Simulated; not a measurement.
# The vacancy V_Ta in LiTaO3 (R3c) at charge −2, part 2 of 2

One charge state (−2) of a vacancy in LiTaO3 (R3c), run in a cell of 80 host atoms with 1 Ta taken out.

Plane-wave PAW DFT, PBEsol; relaxation and single points of a defect supercell at fixed charge in a uniform background.

So far: The structure; Geometry, PBEsol.

**3. Levels and charges at this geometry**

Level of this step: plane-wave PAW DFT, PBEsol; single point of a charged defect supercell on the structure relaxed with PBEsol.

Defect states can disperse in a cell of this size, so the energy is taken again at a 2×2×2 shifted mesh, on the relaxed structure. This run also reports how far each state near the gap is spread, and the spin density at the nuclei.

The sampling is now a 2×2×2 shifted mesh.

Input file qm2_M1.point/input.yaml:

```yaml
crystal:
  checkpoint: "../qm2_M1.relax.run"
  host: checkpoint
total_charge: -2
basis:
  ecutwfc: 420
  xc_grid: 2
hamiltonian:
  xc: pbesol
kpoints:
  mp_grid: { grid: [2, 2, 2], shift: [0.5, 0.5, 0.5] }
magnetization:
  spin_polarized: true
  initial_magnetization: 1
  spin_locking: { lock_magnetization: hard }
scf:
  occupations: { method: fermi_dirac, width: 0.01 }
  max_iter: 80
output:
  forces: true
  eigenvalues: true
  charged_corrections:
    epsilon: [5.06, 5.06, 5.17]
    static_epsilon: [42.66, 42.66, 37.55]
    defect_position: [0.499596, 0.499596, 0.499596]
  eigenstates: { localisation: true }
  populations: true
  efg: {}
checkpoint:
  read: "../qm2_M1.relax.run"
  write: "../qm2_M1.point.run"
  compress: false
  write_wavefunctions: false
  write_every: 100000
```

Run with:

```bash
> dft run input.yaml --threads 4 --pin off --max-ram 14131MiB --backend cpu --events-out ev --progress --plain --runs-dir out
```

Numbers of over 12 decimals in the logs are rounded to 6 here.

The log of the run:

```text
[...]
crystal.checkpoint: the structure is that of <dir>, a `relax` run, at its step 25: its result, under pbesol at a charge of -2 e; 79 atoms read, 0 with a starting moment; crystal.structure_sha256 for this input is
Ta: output.efg is read without spin–orbit coupling, which moves field gradients at and beside such atoms by some per cent and up to a factor of two; PAW files take it under magnetization.noncollinear and magnetization.spin_orbit
[...]
Crystal: 79 atoms, lattice volume = 840.170 Å³
Basis set: ecut = 420 eV, 16399 PW (Γ), exchange–correlation on 150×150×150 points (8 copies of the dense FFT grid, shifted against one another)
Bands: 346, of which v1, the nominal top of the filled ones, is band 267 counted from 1 (266 counted from 0)
Symmetry: 1 space group operations
[...]
k-points: 4 of 8 (time reversal used)
[...]
Stability of the state it starts from, as read at its close in the collinear treatment: not read negative (Ritz values of 1 − χ₀K, real part plus size of imaginary part, from 1.1 to 1.2, by its mixing steps under no symmetry); [...]
Starting moments: Σ|m| = 1 μB on 79 of 79 sites; this step starts from the density that it was given
[...]
iter 1 solved again at ethr=6.30e-7 eV; its pass at ethr=3.10e-3 eV (dr2=3.36e-3 eV) is discarded
[...]
SCF iter   9: F=-177330.734651 eV  HF=-177330.734651 eV  |F-HF|=1.86e-9  |Δ(HF+E_count)|=   7.16e-9  Δρ=9.14e-7 (↑6.01e-7 ↓9.14e-7)  dr2=1.34e-8  dr2_m=1.59e-9  M=1.000 μB ∫|m|=3.209 μB  ethr=1.88e-11  ⟨swp⟩=3.4  Hψ=6146  notcnv=0
SCF 1 converged in 9 iterations: F = -177330.734651 eV  dr2 = 1.34e-8
[...]
SCF converged after 9 iterations
[...]
Magnetization: 1.0000 μB (267.0000 up, 266.0000 down)
Absolute magnetization: 3.2140 μB (∫|ρ↑−ρ↓|, with the PAW one-centre terms)
[...]
Per-site moments (μB) at R_I (Å): [(2.0269410467468976e-5, 0.815848), (0.000856581, 0.819732), (-7.43762457969581e-5, 0.787719), [... 76 left out ...]
Free energy (F): -177330.734651 eV
[...]
Internal energy: -177330.734651 eV  (E = F + TS)
E sigma→0 (E₀):  -177330.734651 eV
Fermi energy:    7.538119 (↑ 7.533967, ↓ 7.558119) eV
[...]
--- Forces (eV/Å), atoms counted from 1 ---
  atom   1  Li    -0.00335101     0.00224993     0.00292067
  atom   2  Li     0.00012604    -0.00507644     0.00486106
  [... 11 atoms left out ...]
  atom  14  O      0.01196131     0.00176394     0.00131093
  [... 14 atoms left out ...]
  atom  29  O      0.01133382    -0.01254145     0.00991573
  atom  30  Li    -0.00426905     0.00847833     0.00488919
  [... 5 atoms left out ...]
  atom  36  O     -0.00207664    -0.03118864     0.04521932
  [... 11 atoms left out ...]
  atom  48  O     -0.01861204     0.00315702     0.00736109
  [... 1 atom left out ...]
  atom  50  Li    -0.00353808    -0.00016139     0.00679872
  [... 4 atoms left out ...]
  atom  55  O      0.02940693     0.01039202     0.01203234
  [... 4 atoms left out ...]
  atom  60  Li    -0.00104045     0.00261100    -0.00058196
  [... 6 atoms left out ...]
  atom  67  O     -0.00618485     0.00751028    -0.00470080
  [... 12 atoms left out ...]
  max |Σ_I F_I| component: 2.18e-5 eV/Å
--- PAW observables at the nuclei: V_zz in 10²¹ V/m², potentials from the cell's mean, atoms counted from 1 ---
  [... 2 lines on atoms farther from the defect left out ...]
  atom   2  Li V_zz =    -0.034696   η = 0.8058   by run symmetry: allowed
            electrostatic potential = -173.377051 V   contact ρ = 92.943336 e/Å³   contact ρ_s (e/Å³): all electrons +0.006139, valence +0.006167
  [... 22 lines on atoms farther from the defect left out ...]
  atom  14  O  V_zz =    -2.472149   η = 0.2614   by run symmetry: allowed
[...]
atom  29  O  V_zz =    -3.559748   η = 0.1316   by run symmetry: allowed
[...]
atom  30  Li V_zz =    -0.216700   η = 0.4048   by run symmetry: allowed
[...]
atom  36  O  V_zz =    -2.939851   η = 0.0998   by run symmetry: allowed
[...]
atom  48  O  V_zz =   +15.844327   η = 0.1557   by run symmetry: allowed
[...]
atom  50  Li V_zz =    +0.105582   η = 0.6048   by run symmetry: allowed
[...]
atom  55  O  V_zz =   +18.228899   η = 0.1504   by run symmetry: allowed
[...]
atom  60  Li V_zz =    +0.086410   η = 0.9108   by run symmetry: allowed
[...]
atom  67  O  V_zz =   +18.073254   η = 0.1005   by run symmetry: allowed
[...]
F Makov-Payne    = n/a  (the rows are of the electrons' constant alone; dft place-levels tells what screens the charge)
[...]
--- Band table (eV; the first three rows and the last of 8) ---
[...]
[... further k-points left out ...]
--- Löwdin populations: 79 sites ---
  site symbol       q [e]    m [muB]
     0     Li      2.2892    -0.0000
     1     Li      2.2783     0.0011
  [... 11 atoms left out ...]
    13      O      6.7973    -0.0059
  [... 14 atoms left out ...]
    28      O      6.7077     0.0017
    29     Li      2.2621    -0.0003
  [... 5 atoms left out ...]
    35      O      6.7693     0.0194
  [... 11 atoms left out ...]
    47      O      6.5955    -0.6079
  [... 1 atom left out ...]
    49     Li      2.2808    -0.0016
  [... 4 atoms left out ...]
    54      O      6.5852     0.7049
  [... 4 atoms left out ...]
    59     Li      2.2836    -0.0001
  [... 6 atoms left out ...]
    66      O      6.5845     0.7011
  [... 12 atoms left out ...]
  spilling = 0.005433 (of n_electrons = 533.000000)
```

Wall time 3.2 min (4 threads of Arm Neoverse V2, shared host); peak memory 5.7 GiB; 12 min of CPU time.

Under PBEsol at a 2×2×2 shifted mesh the largest force component on this structure is 0.13 eV/Å, so it isn't at rest in these settings.

States next to the filling edge at the first k-point, on the run's own zero (eigenstates.tsv). The participation number counts the atoms that a state is spread over, of 79; bands count from 0.

```tsv
spin	band	energy (eV)	occupation	participation	largest share on	share
down	260	7.055	1.00	28.6	O38	0.09
down	261	7.103	1.00	24.4	O38	0.09
down	262	7.112	1.00	24.2	O55	0.12
down	263	7.149	1.00	20.0	O67	0.13
down	264	7.195	1.00	18.7	O36	0.14
down	265	7.223	1.00	16.3	O36	0.16
down	266	7.897	0.00	3.7	O55	0.48
down	267	8.088	0.00	3.4	O67	0.49
down	268	11.009	0.00	21.8	Ta3	0.08
down	269	11.038	0.00	20.1	Ta62	0.11
down	270	11.164	0.00	21.9	Ta3	0.11
up	261	6.998	1.00	27.0	O38	0.09
up	262	7.057	1.00	26.5	O29	0.09
up	263	7.087	1.00	25.5	O64	0.08
up	264	7.127	1.00	21.3	O38	0.13
up	265	7.181	1.00	12.6	O29	0.18
up	266	7.201	1.00	13.0	O36	0.22
up	267	7.848	0.00	3.0	O48	0.51
up	268	11.008	0.00	21.4	Ta3	0.08
up	269	11.035	0.00	19.8	Ta62	0.11
up	270	11.159	0.00	21.6	Ta3	0.11
up	271	11.363	0.00	26.4	Ta52	0.07
```

Under PBEsol at the first k-point of a 2×2×2 shifted mesh, the highest filled state is spin down, spread over 16 of 79 atoms, and the lowest empty one, 0.63 eV above it, is spin up, spread over 3 of 79 atoms.

Valence electrons by atom (Löwdin), nearest atoms first, with the excess over far atoms of the same element, which can also hold differences between inequivalent host sites (the log counts sites from 0):

```tsv
atom	distance from the centre (Å)	electrons	excess
Li30	1.72	2.262	-0.027
O36	2.13	6.769	0.024
O29	2.18	6.708	-0.038
O14	2.19	6.797	0.052
O55	2.20	6.585	-0.161
O67	2.24	6.585	-0.161
O48	2.50	6.596	-0.150
Li2	2.61	2.278	-0.011
```

The largest moments in the atoms' spheres: O55 0.58, O67 0.58, O48 -0.49, O45 -0.27, O65 0.21, O56 0.20 μB.

**4. What came out**

| Item | Value |
| --- | --- |
| charge | −2 |
| total moment | 1.00 μB, locked in the input |
| energy over the lowest state of this charge, uncorrected | 0.06 eV |
| energy gained in the first finished relaxation of this state as set up | 4.31 eV, from the randomly displaced start |
| largest displacement from the ideal sites | 1.55 Å |
| atoms nearest to the centre | Li 1.72, O 2.13, O 2.18, O 2.19, O 2.20, O 2.24 Å |
| highest filled state at the first k-point | spin down, spread over 16 of 79 atoms |
| lowest empty state at the first k-point | 0.63 eV above it, spin up, spread over 3 of 79 atoms |
| largest moment in an atom's sphere | 0.58 μB on O55; 1 other comes within a tenth of that |

What this shows: At charge −2 the cell relaxes by 4.31 eV from its start (a figure that depends in part on that start) in its first finished relaxation; after the last one (PBEsol) atoms stand up to 1.55 Å from the ideal sites; at the first k-point the highest filled state is spread over 16 of 79 atoms and the lowest empty one lies 0.63 eV above it. Another run of this charge, with another spin or start, lies 0.06 eV lower under PBEsol at a 2×2×2 shifted mesh, a margin that sampling or further relaxation can turn. The energy fell by 4.313 eV from the randomly displaced start; against the sites as typed, Li30 ends farthest off, by 1.55 Å, once the mean shift is taken out. Limits: PBEsol makes the gap too small and tends to spread out bound carriers; spin–orbit coupling, which can matter with heavy atoms, is left out; force components of up to 0.13 eV/Å remain in a run at the final settings.

[Logs are printed without paths, hosts, clocks, repeated set-up lines and the standing remarks that a program may print on its own settings, such as how far it seeks lower states.]

[Hosts, paths, dates, database ids (printed as entryN), source tags and the programs' standing remarks are cut or masked in the printed files.]

[A defect's name tells the site on which it was built; relaxed atoms can leave that site.]

[For some hosts the program warned that the k-mesh of the response run may be too coarse for force constants and the static dielectric constant; such warnings are not shown here.]
